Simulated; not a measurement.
# Ag2S (P2_1/c): G0W0 under other settings

Aim: change settings of a G0W0 run on Ag2S (P2_1/c) and see what moves.

Calculated with an electronic-structure code; G0W0 on LDA, plane waves, PAW.

In doubt: one-shot GW on d or f shells is unsure, so the values of those runs are not to be relied on.

## (1) Set-up

It takes space group P2_1/c (No. 14, monoclinic). The conventional cell has a = 4.231 Å, b = 6.930 Å, c = 8.290 Å, α = 90.00°, β = 110.70°, γ = 90.00°. Nearest to Ag lie 3 S at 2.48 to 3.03 Å. Nearest to Ag lie 4 S at 2.55 to 2.99 Å. Nearest to S lie 7 Ag at 2.48 to 3.03 Å. Farther neighbours and most contacts between anions are not listed.

The cell and positions come from the Crystallography Open Database and are kept as given unless a step says otherwise. The default PAW set here is soft_2. Its files were made with PBE.

## (2) The base run: 4×2×2 mesh, 171 empty bands, screening to 48 eV

Now the one-shot GW correction: screening in the RPA, then the self-energy of the levels asked for.

input.yaml

```yaml
crystal:
  lattice:
    - [4.231, 0.0, 0.0]
    - [0.0, 6.93, 0.0]
    - [-2.9302236439, 0.0, 7.7552644279]
  atoms:
    - { symbol: Ag, position: [0.4562, 0.9831, 0.6925] }
    - { symbol: Ag, position: [0.5438, 0.4831, 0.8075] }
    - { symbol: Ag, position: [0.5438, 0.0169, 0.3075] }
    - { symbol: Ag, position: [0.4562, 0.5169, 0.1925] }
    - { symbol: Ag, position: [0.8535, 0.6787, 0.5638] }
    - { symbol: Ag, position: [0.1465, 0.1787, 0.9362] }
    - { symbol: Ag, position: [0.1465, 0.3213, 0.4362] }
    - { symbol: Ag, position: [0.8535, 0.8213, 0.0638] }
    - { symbol: S, position: [0.2388, 0.762, 0.8694] }
    - { symbol: S, position: [0.7612, 0.262, 0.6306] }
    - { symbol: S, position: [0.7612, 0.238, 0.1306] }
    - { symbol: S, position: [0.2388, 0.738, 0.3694] }
kpoints:
  mp_grid: { grid: [4, 2, 2] }
hamiltonian:
  xc: lda
scf:
  occupations: { method: fixed }
gw:
  n_empty_bands: 171
  ecut_chi: 48
  qp_bands: [v4, c4]
  qp_kpoints: band_edges
  screening: { model: contour_deformation }
```

Command:

```console
$ dft run input.yaml --threads 3 --pin off --max-ram 92160MiB --backend cuda --events-out ev --progress --plain --runs-dir out --devices 1 --max-vram 13GiB
```

Numbers of over 12 decimals in the logs are rounded to 6 here.

What it wrote:

```text
GPUs: using 1 of 1 available (devices: 1).
Engine: dft, x86_64-unknown-linux-gnu
Pseudopotentials: kind: paw
Pseudopotential: Ag, paw, valence charge 19, recommended cutoff 420 eV (normal), Ag.paw
Pseudopotential: S, paw, valence charge 6, recommended cutoff 420 eV (normal), S.paw
Functional definition: SPW92
  exchange = slater_x
  correlation = pw_c
device memory: the entry about to start is reckoned to put 4.6 GiB on a device that reports 28.2 GiB free (of which the cap on the GPU budget leaves the run 13.0 GiB)
GPU FFT provider: cuFFT
GPU libraries: cuBLAS 13.8.2, cuFFT 12.4.0, cuSOLVER 12.3.4
Crystal: 12 atoms, lattice volume = 227.391 Å³
Basis set: ecut = 420 eV, 4439 PW (Γ)
Bands: 106, of which v1, the nominal top of the filled ones, is band 88 counted from 1 (87 counted from 0)
Symmetry: 4 space group operations
Space group: P21/c (ITA 14), of the structure as read, at distance tolerance 6.1e-5 Å
k-points: 12 of 16
Non-local potential: Ag, projectors of the file, l = 0: 3, l = 1: 2, l = 2: 2, l = 3: 1
Non-local potential: S, projectors of the file, l = 0: 2, l = 1: 2, l = 2: 2
PAW form: soft (Blöchl's): semilocal exchange-correlation on the pseudo side does not see the compensation charge
PAW frozen core: Ag, regenerated for the run's functional, and the local potential with it (the file was generated under x = pbe(κ = 0.804, μ = 0.219515), c = pbe(β = 0.066725))
PAW frozen core: S, regenerated for the run's functional, and the local potential with it (the file was generated under x = pbe(κ = 0.804, μ = 0.219515), c = pbe(β = 0.066725))
PAW one-centre angular grid: Ag, 590 points (default); XC on 64 Gauss nodes
PAW one-centre angular grid: S, 110 points (default); XC on 64 Gauss nodes
Initial density: superposition of atomic densities (neutral atoms: chi_scale 0, normalization atom), corrected by the library's trained network
Initial wavefunctions: pseudopotential atomic-orbital guess
GPU buffer pool allocated for 86400 grid points (all kernels)
GPU transforms: local potential and band sums: pruned to the plane-wave sphere, on 30×48×60
Functional: x = slater, c = lda
SCF iter   1: F=—  HF=-63142.806910 eV  |F-HF|=—  |Δ(HF+E_count)|=         —  Δρ=1.24e-2  dr2=3.24e-1  ethr=1.77e-3  ⟨swp⟩=4.2  Hψ=3539  notcnv=0  defer=177
preconditioner: auto → Resta (q_TF=auto, 2.614 Å⁻¹)  ε∞=9.3  [insulator: Δε(μ)=0.585 eV  Ē_g=9.021 eV  n_scr=72 (ndim 8)  ℏωp=26.1 eV  f_vac=0.002  ε∞_Penn≈9.3]
SCF iter   2: F=—  HF=-63142.723637 eV  |F-HF|=—  |Δ(HF+E_count)|=   8.33e-2  Δρ=4.40e-3  dr2=3.94e-2  ethr=1.84e-4  ⟨swp⟩=2.0  Hψ=1988  notcnv=0  defer=192
SCF iter   3: F=—  HF=-63142.712638 eV  |F-HF|=—  |Δ(HF+E_count)|=   1.10e-2  Δρ=1.78e-3  dr2=6.42e-3  ethr=2.24e-5  ⟨swp⟩=2.1  Hψ=1761  notcnv=0  defer=192
[...]
NSCF: frozen V_eff on 1 k-points
SCF converged after 8 iterations
Free energy (F): -63142.710619 eV
Harris-Foulkes:  -63142.710619 eV  (|F-HF|=8.72e-9)
Internal energy: -63142.710619 eV  (E = F + TS)
E sigma→0 (E₀):  -63142.710619 eV
Fermi energy:    11.702115 eV
--- Per-component energies (eV) ---
  E_band       = -2482.149330
  E_kinetic    = 4643.440561
  E_local      = -22252.477974  (includes V_loc(G=0)·N_el)
  E_nonlocal   = 823.562770
  E_hartree    = 9930.922408
  E_xc         = -1844.941702
  E_vxc        = -2215.445347  (∫ρ·V_xc dr)
  E_paw        = -32447.892965  (= ΣΔE_a)
  E_vpaw       = -3343.065457  (= ΣTr[D̂ρ^β])
  E_aug_tail   = 0.002072  (compensation charges beyond the density's cutoff)
  E_ewald      = -22001.737038
  E_core_change = 6.411250  (= ΣΔE_core)
  E_smearing   = -0.000000  (= −TS)
  E_closure    = -0.000000  (closes the sum)
  Σ components = -63142.710619   (vs F -63142.710619, Δ=0.00e0)
--- Band table (eV; the first three rows and the last of 12) ---
  k-point 0: bands = [... 84 lower, 10.9912, 11.1481, 11.6108, 11.7021, 12.3007, 12.5837, 14.0798, 14.5540, ... 14 higher]
  k-point 1: bands = [... 84 lower, 11.0059, 11.0059, 11.4144, 11.4144, 13.2039, 13.2039, 14.0843, 14.0843, ... 14 higher]
  k-point 2: bands = [... 84 lower, 11.1654, 11.1654, 11.6221, 11.6221, 12.8144, 12.8144, 13.1964, 13.1964, ... 14 higher]
  k-point 11: bands = [... 84 lower, 11.0088, 11.0088, 11.0793, 11.0793, 13.9360, 13.9360, 14.5671, 14.5671, ... 14 higher]
--- G₀W₀: contour deformation, 7 samples at zero and on the imaginary axis and 1 off it, 16 q-points, 171 empty bands' worth ---
  eigenvalues of the whole cell's RPA ε∞ on this k-mesh (on a slab, of 1 + 4πα/V) = 15.9449, 16.9964, 24.1857; static W/v taken at q = 0 is 0.053725
  bands read: the sum over 259 bands ends inside a degenerate multiplet in 8 slots, whose members it reads at an even weight; the widest, k=1: bands 259 to 260 (counted from 1) at 1/2 each
  gw.qp_kpoints: band_edges: 12 of 12 stored k-points solved, in 1 pass; an edge of the gap read off the rows below is read off those points alone
    ik  band        ε_KS         Σx   Σc(E_QP)       V_xc       Z   E_QP_lin       E_QP  E_QP is
     0    85     10.9912   -24.4014     3.3578   -21.2644  0.7290    11.2103    11.2120  root
     0    86     11.1481   -26.4359     3.6558   -22.9916  0.7334    11.3601    11.3596  root
     0    87     11.6108   -26.0753     3.3153   -23.0236  0.7370    11.8722    11.8744  root
     0    88     11.7021   -25.4582     3.1790   -22.5647  0.7369    11.9852    11.9877  root
     0    89     12.3007   -20.3978    -1.1761   -22.2173  0.7502    12.9552    12.9442  root
     0    90     12.5837   -11.2782    -3.1668   -15.1823  0.7697    13.3353    13.3210  root
     0    91     14.0798   -10.3836    -3.4512   -14.5486  0.7629    14.8084    14.7934  root
     0    92     14.5540   -12.4678    -3.7045   -17.0565  0.7568    15.4575    15.4382  root
[...]
11    89     13.9360   -10.7578    -3.5418   -15.0906  0.7594    14.7426    14.7270  root
    11    90     13.9360   -10.7578    -3.5418   -15.0906  0.7594    14.7426    14.7270  root
    11    91     14.5671   -11.2588    -3.5570   -15.5822  0.7591    15.3496    15.3335  root
    11    92     14.5671   -11.2588    -3.5570   -15.5822  0.7591    15.3496    15.3335  root
```

Run time: 18 s. Hardware: 1 × NVIDIA H100 80GB HBM3 (shared by 6 runs) with 3 threads of AMD EPYC 7R13 (Zen 3), shared host; peak memory 1.5 GiB; 32 s of CPU time.

This step gave:

* bands summed: 259
* RPA ε∞ on this mesh (eigenvalues): 15.94, 17.00, 24.19
* plane waves in the screening matrix: 173
* q-points in the mesh: 16
* G0W0 gap on the mesh: 0.9565 eV
* k of the valence top: 0, 0, 0
* k of the conduction bottom: 0, 0, 0
* starting gap on the mesh: 0.5986 eV
* Z at the valence top: 0.7369
* Z at the conduction bottom: 0.7502
* least direct G0W0 gap on the computed points: 0.9565 eV

The gap on the mesh goes from 0.60 eV to 0.96 eV, a correction of +0.36 eV. Between the two edge states, bare exchange in place of the xc potential would open the gap by 4.71 eV, and correlation takes back 4.36 eV.

## (3) Variant: static remainder

This step: G0W0 on LDA, plane waves, norm-conserving pseudopotentials.

Changes to input.yaml since step 2:

```diff
@@ -22,2 +22,3 @@
   xc: lda
+  pseudopotentials: { kind: nc }
 scf:
@@ -25,4 +26,4 @@
 gw:
-  n_empty_bands: 171
-  ecut_chi: 48
+  n_empty_bands: 239
+  ecut_chi: 100
   qp_bands: [v4, c4]
@@ -30 +31,2 @@
   screening: { model: contour_deformation }
+  static_remainder: true
```

What it wrote:

```text
Warning: gw takes pair_densities: pseudo, which can misplace gaps by tens of per cent, since gw.static_remainder lacks the terms of the atoms
GPUs: using 1 of 1 available (devices: 1).
[...]
GPU FFT provider: cuFFT
GPU libraries: cuBLAS 13.8.2, cuFFT 12.4.0, cuSOLVER 12.3.4
Crystal: 12 atoms, lattice volume = 227.391 Å³
Basis set: ecut = 1170.089609 eV, 20649 PW (Γ)
Bands: 106, of which v1, the nominal top of the filled ones, is band 88 counted from 1 (87 counted from 0)
Symmetry: 4 space group operations
[...]
k-points: 12 of 16
[...]
GPU buffer pool allocated for 368640 grid points (all kernels)
[...]
SCF iter   1: F=—  HF=-34942.716564 eV  |F-HF|=—  |Δ(HF+E_count)|=         —  Δρ=2.68e-2  dr2=1.54e0  ethr=3.10e-3  ⟨swp⟩=5.0  Hψ=4070  notcnv=0  defer=188
[...]
SCF iter   8: F=-34942.255634 eV  HF=-34942.255634 eV  |F-HF|=6.56e-9  |Δ(HF+E_count)|=   1.82e-7  Δρ=4.38e-6  dr2=5.64e-8  ethr=5.68e-11  ⟨swp⟩=11.8  Hψ=7063  notcnv=0
SCF 1 converged in 8 iterations: F = -34942.255634 eV  dr2 = 5.64e-8
[...]
NSCF: frozen V_eff on 12 k-points
[...]
G₀W₀ screening: q 1/12
[... further progress lines ...]
[...]
SCF converged after 8 iterations
Free energy (F): -34942.255634 eV
[...]
Internal energy: -34942.255634 eV  (E = F + TS)
E sigma→0 (E₀):  -34942.255634 eV
Fermi energy:    11.759112 eV
[...]
--- Band table (eV; the first three rows and the last of 12) ---
[...]
0    89     12.3577   -17.0073    -1.6206   -18.4204  0.7439    12.1511    12.1502  root
     0    90     12.6397    -9.6019    -3.5124   -13.3398  0.7666    12.8670    12.8652  root
     0    91     14.1345    -8.7613    -3.8212   -12.7405  0.7598    14.2935    14.2926  root
     0    92     14.6100   -10.2514    -4.1156   -14.5986  0.7531    14.8436    14.8416  root
     1    85     11.0629   -21.1987     2.8793   -17.7497  0.7233    10.4616    10.4932  root
     1    86     11.0629   -21.1987     2.8793   -17.7497  0.7233    10.4616    10.4932  root
     1    87     11.4712   -22.0896     2.9060   -18.5987  0.7284    10.8449    10.8863  root ?
     1    88     11.4712   -22.0896     2.9060   -18.5987  0.7284    10.8449    10.8863  root ?
[...]
3    85     11.2443   -22.2024     3.0245   -18.5908  0.7254    10.6168    10.6572  root ?
     3    86     11.2443   -22.2024     3.0245   -18.5908  0.7254    10.6168    10.6572  root ?
[...]
4    87     10.9603   -21.7081     3.1076   -18.0150  0.7203    10.3331    10.3748  root ?
     4    88     11.7528   -22.2174     2.8288   -18.8004  0.7307    11.1215    11.1646  root ?
[...]
9    85     10.3858   -23.8766     3.6567   -19.6388  0.7125     9.7674     9.8047  root ?
     9    86     10.3858   -23.8766     3.6567   -19.6388  0.7125     9.7674     9.8047  root ?
[...]
10    87     11.4792   -21.9828     2.9011   -18.5002  0.7283    10.8580    10.8977  root ?
    10    88     11.4792   -21.9828     2.9011   -18.5002  0.7283    10.8580    10.8977  root ?
[...]
11    89     13.9916    -9.1198    -3.9196   -13.2485  0.7562    14.2023    14.2006  root
    11    90     13.9916    -9.1198    -3.9196   -13.2485  0.7562    14.2023    14.2006  root
    11    91     14.6235    -9.3784    -3.9473   -13.4653  0.7553    14.7633    14.7630  root
    11    92     14.6235    -9.3784    -3.9473   -13.4653  0.7553    14.7633    14.7630  root
```

Elapsed: 62 s, on 1 × NVIDIA H100 80GB HBM3 (shared by 6 runs) with 3 threads; peak memory 3.1 GiB; 1.9 min of CPU time.

Against the base:

```csv
setting,base,variant
files,default PAW,norm-conserving
empty bands,171,239
screening cutoff (eV),48,100
static remainder,-,true
```

```csv
quantity,variant,base
starting gap on the mesh,0.599,0.599
G0W0 gap on the mesh,0.974,0.957
least direct G0W0 gap on the computed points,0.974,0.957
Z at the valence top,0.731,0.737
Z at the conduction bottom,0.744,0.750
```

## (4) Variant: no symmetry

This step: G0W0 on LDA, plane waves, PAW.

Changes to input.yaml since step 3:

```diff
@@ -18,2 +18,3 @@
     - { symbol: S, position: [0.2388, 0.738, 0.3694] }
+  symmetry: { detect: false }
 kpoints:
@@ -22,3 +23,2 @@
   xc: lda
-  pseudopotentials: { kind: nc }
 scf:
@@ -27,3 +27,3 @@
   n_empty_bands: 239
-  ecut_chi: 100
+  ecut_chi: 60
   qp_bands: [v4, c4]
@@ -31,2 +31 @@
   screening: { model: contour_deformation }
-  static_remainder: true
```

What it wrote:

```text
GPUs: using 1 of 1 available (devices: 1).
[...]
GPU FFT provider: cuFFT
GPU libraries: cuBLAS 13.8.2, cuFFT 12.4.0, cuSOLVER 12.3.4
Crystal: 12 atoms, lattice volume = 227.391 Å³
Basis set: ecut = 420 eV, 4439 PW (Γ)
Bands: 106, of which v1, the nominal top of the filled ones, is band 88 counted from 1 (87 counted from 0)
Symmetry: 1 space group operations
k-points: 12 of 16 (time reversal used)
[...]
GPU buffer pool allocated for 86400 grid points (all kernels)
[...]
SCF iter   1: F=—  HF=-63142.807745 eV  |F-HF|=—  |Δ(HF+E_count)|=         —  Δρ=1.24e-2  dr2=3.25e-1  ethr=1.77e-3  ⟨swp⟩=4.4  Hψ=3655  notcnv=0  defer=177
[...]
SCF iter   8: F=-63142.710619 eV  HF=-63142.710619 eV  |F-HF|=8.61e-9  |Δ(HF+E_count)|=   9.45e-8  Δρ=3.25e-6  dr2=2.60e-8  ethr=5.68e-11  ⟨swp⟩=1.2  Hψ=3309  notcnv=0
SCF 1 converged in 8 iterations: F = -63142.710619 eV  dr2 = 2.60e-8
[...]
G₀W₀ screening: q 1/12
[... further progress lines ...]
[...]
SCF converged after 8 iterations
Free energy (F): -63142.710619 eV
[...]
Internal energy: -63142.710619 eV  (E = F + TS)
E sigma→0 (E₀):  -63142.710619 eV
Fermi energy:    11.702114 eV
[...]
--- Band table (eV; the first three rows and the last of 12) ---
  k-point 0: bands = [... 84 lower, 10.9912, 11.1481, 11.6108, 11.7021, 12.3007, 12.5837, 14.0798, 14.5540, ... 14 higher]
  k-point 1: bands = [... 84 lower, 11.0059, 11.0059, 11.4144, 11.4144, 13.2039, 13.2039, 14.0843, 14.0843, ... 14 higher]
  k-point 2: bands = [... 84 lower, 11.1654, 11.1654, 11.6221, 11.6221, 12.8144, 12.8144, 13.1964, 13.1964, ... 14 higher]
  k-point 11: bands = [... 84 lower, 11.0088, 11.0088, 11.0793, 11.0793, 13.9360, 13.9360, 14.5671, 14.5671, ... 14 higher]
[...]
0    85     10.9912   -24.4014     3.2686   -21.2644  0.7272    11.1221    11.1227  root
     0    86     11.1481   -26.4359     3.5809   -22.9916  0.7315    11.2855    11.2847  root
     0    87     11.6108   -26.0753     3.2366   -23.0236  0.7351    11.7946    11.7957  root
     0    88     11.7021   -25.4582     3.0948   -22.5647  0.7350    11.9022    11.9034  root
     0    89     12.3007   -20.3978    -1.2626   -22.2173  0.7483    12.8805    12.8577  root
     0    90     12.5837   -11.2782    -3.3157   -15.1823  0.7691    13.2139    13.1721  root ?
     0    91     14.0798   -10.3836    -3.5885   -14.5486  0.7623    14.6903    14.6561  root
     0    92     14.5540   -12.4678    -3.8178   -17.0565  0.7560    15.3419    15.3249  root
     1    85     11.0059   -24.1735     3.1751   -21.1338  0.7276    11.1405    11.1412  root
[...]
2    89     12.8144   -11.5580    -3.2665   -15.4098  0.7667    13.4386    13.3997  root ?
     2    90     12.8144   -11.5580    -3.2665   -15.4098  0.7667    13.4386    13.3997  root ?
[...]
5    89     13.1450   -12.5637    -3.0912   -16.2426  0.7619    13.7747    13.7327  root ?
[...]
11    89     13.9360   -10.7578    -3.6688   -15.0906  0.7588    14.6135    14.6000  root
    11    90     13.9360   -10.7578    -3.6688   -15.0906  0.7588    14.6135    14.6000  root
    11    91     14.5671   -11.2588    -3.6696   -15.5822  0.7582    15.2341    15.2208  root
    11    92     14.5671   -11.2588    -3.6696   -15.5822  0.7582    15.2341    15.2208  root
```

The job ended after 35 s (1 × NVIDIA H100 80GB HBM3 (shared by 6 runs) with 3 threads; peak memory 1.6 GiB).

The G0W0 gap on the mesh is 0.954 eV.

Against the base:

```csv
setting,base,variant
empty bands,171,239
screening cutoff (eV),48,60
symmetry detection,-,false
```

```csv
quantity,variant,base
starting gap on the mesh,0.599,0.599
G0W0 gap on the mesh,0.954,0.957
least direct G0W0 gap on the computed points,0.954,0.957
Z at the valence top,0.735,0.737
Z at the conduction bottom,0.748,0.750
```

## (5) Outcome

* base: 0.96 eV, 18 s
* static remainder: 0.97 eV, 62 s
* no symmetry: 0.95 eV, 35 s

What this shows: Static remainder: the gap moves by +0.02 eV and the time by a factor of 3.5 (the plane-wave cutoff goes from 420 to 1170.09 eV); such settings are too crude to quote. The variant differs from the base in files, empty bands, screening cutoff and static remainder together, so the change can't be laid to one of them. This option needs pseudo pair densities, which the log warns can misplace gaps. No symmetry: the gap moves by −0.002 eV. The variant differs from the base in empty bands, screening cutoff and symmetry detection together, so the change can't be laid to one of them. Symmetry itself changes the cost, not the physics. All runs here use a coarse mesh and modest cutoffs; they test settings and are not final values. The 4×2×2 mesh is coarse for this cell (its supercell is 14 Å along the shortest edge). The RPA ε∞ on it, from the LDA start, is 15.94, 17.00 and 24.19; such meshes misread the long-range screening, most where the gap is narrow. The many-body steps are scalar-relativistic: spin-orbit coupling is not in them.

[Paths, hosts, dates, memory and timing lines, banners, echoed tables and standing remarks are left out of the program output.]

[Logs are printed without paths, hosts, clocks, repeated set-up lines and the standing remarks that a program may print on its own settings, such as how far it seeks lower states.]

[Runs of the session that timed out or met a known fault of the program may be left out.]

[Cells called generated may have been cut or substituted from an entry of the Crystallography Open Database or the Materials Project.]

[Hosts, paths, dates, database ids (printed as entryN), source tags and the programs' standing remarks are cut or masked in the printed files.]
